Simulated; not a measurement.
Consider SmFeO3 (Pnma), space group Pnma.

Symmetry: Pnma, No. 62, orthorhombic system. The conventional cell has a = 5.632 Å, b = 7.730 Å, c = 5.417 Å, α = 90.00°, β = 90.00°, γ = 90.00°. Nearest to Sm lie 8 O at 2.29 to 2.72 Å. Nearest to Fe lie 6 O at 2.02 to 2.05 Å. Nearest to O lie 2 Fe at 2.02 Å and 2 Sm at 2.29 to 2.39 Å. Nearest to O lie 2 Fe at 2.02 to 2.05 Å and 3 Sm at 2.32 to 2.72 Å. Farther neighbours and most contacts between anions are not listed.

```cif
data_structure
_symmetry_space_group_name_H-M 'P 1'
_symmetry_Int_Tables_number 1
_cell_length_a 5.6316
_cell_length_b 7.7305
_cell_length_c 5.4171
_cell_angle_alpha 90.000
_cell_angle_beta 90.000
_cell_angle_gamma 90.000
_cell_volume 235.83
loop_
_atom_site_label
_atom_site_type_symbol
_atom_site_fract_x
_atom_site_fract_y
_atom_site_fract_z
_atom_site_occupancy
Sm1 Sm 0.05723 0.25000 0.98571 1
Sm2 Sm 0.44277 0.75000 0.48571 1
Sm3 Sm 0.55723 0.25000 0.51429 1
Sm4 Sm 0.94277 0.75000 0.01429 1
Fe5 Fe 0.00000 0.00000 0.50000 1
Fe6 Fe 0.50000 0.00000 0.00000 1
Fe7 Fe 0.50000 0.50000 0.00000 1
Fe8 Fe 0.00000 0.50000 0.50000 1
O9 O 0.46711 0.25000 0.10118 1
O10 O 0.03289 0.75000 0.60118 1
O11 O 0.96711 0.25000 0.39882 1
O12 O 0.53289 0.75000 0.89882 1
O13 O 0.30156 0.05245 0.69740 1
O14 O 0.19844 0.94755 0.19740 1
O15 O 0.80156 0.44755 0.80260 1
O16 O 0.69844 0.55245 0.30260 1
O17 O 0.69844 0.94755 0.30260 1
O18 O 0.80156 0.05245 0.80260 1
O19 O 0.19844 0.55245 0.19740 1
O20 O 0.30156 0.44755 0.69740 1
```

Method: DFT PBEsol+U, scalar-relativistic, plane waves, PAW; PAW set soft_1. Run with cutoff 420 eV, 4×4×4 k-mesh, Gaussian occupations, smearing width 0.02 eV, collinear spin, U eff Fe: 5.3, Sm: 6.0 eV, PAW set soft 1, Hubbard terms Fe d U_eff 5.3 eV; Sm f U_eff 6 eV, starting moments on Fe, O and Sm, summing to 41.24 μB. The run is spin-polarised. The ferromagnetic order comes from parallel starting moments and need not be the ground state. Spin-orbit coupling is left out, which can matter for the heavy elements here. The PAW files were made for PBE and serve the other functionals too.

In doubt: a part-filled 4f shell, where there is one, can sit in one of many states, so energies may not be the lowest and differences between runs may mislead; derivatives with an open 4f shell can jump between states, which bears on forces and vibrations.

**Question.** Predict the static dielectric tensor (ions relaxed, fixed cell).

The orthorhombic system has no axis of order above two, so three different principal values are allowed. Polar modes add to the electronic screening, so the static value lies above ε∞ (5.92 on average), here by 23.02. The principal values of the static dielectric tensor (ions relaxed, fixed cell) are 26.58, 28.36 and 31.88.

Static dielectric tensor (ions relaxed, fixed cell):

```
26.58  0.00  0.00
 0.00 31.88  0.00
 0.00  0.00 28.36
```

Cost of the run (DFPT phonons, PBEsol+U, spin-polarised, SmFeO3, 20 atoms, k-mesh 4×4×4, cutoff 420 eV): 2.4 min of wall time on 1 × NVIDIA GB200 with 16 threads of Arm Neoverse V2, shared host.

[Logs are printed without paths, hosts, clocks, repeated set-up lines and the standing remarks that a program may print on its own settings, such as how far it seeks lower states.]

[Hosts, paths, dates, database ids (printed as entryN), source tags and the programs' standing remarks are cut or masked in the printed files.]
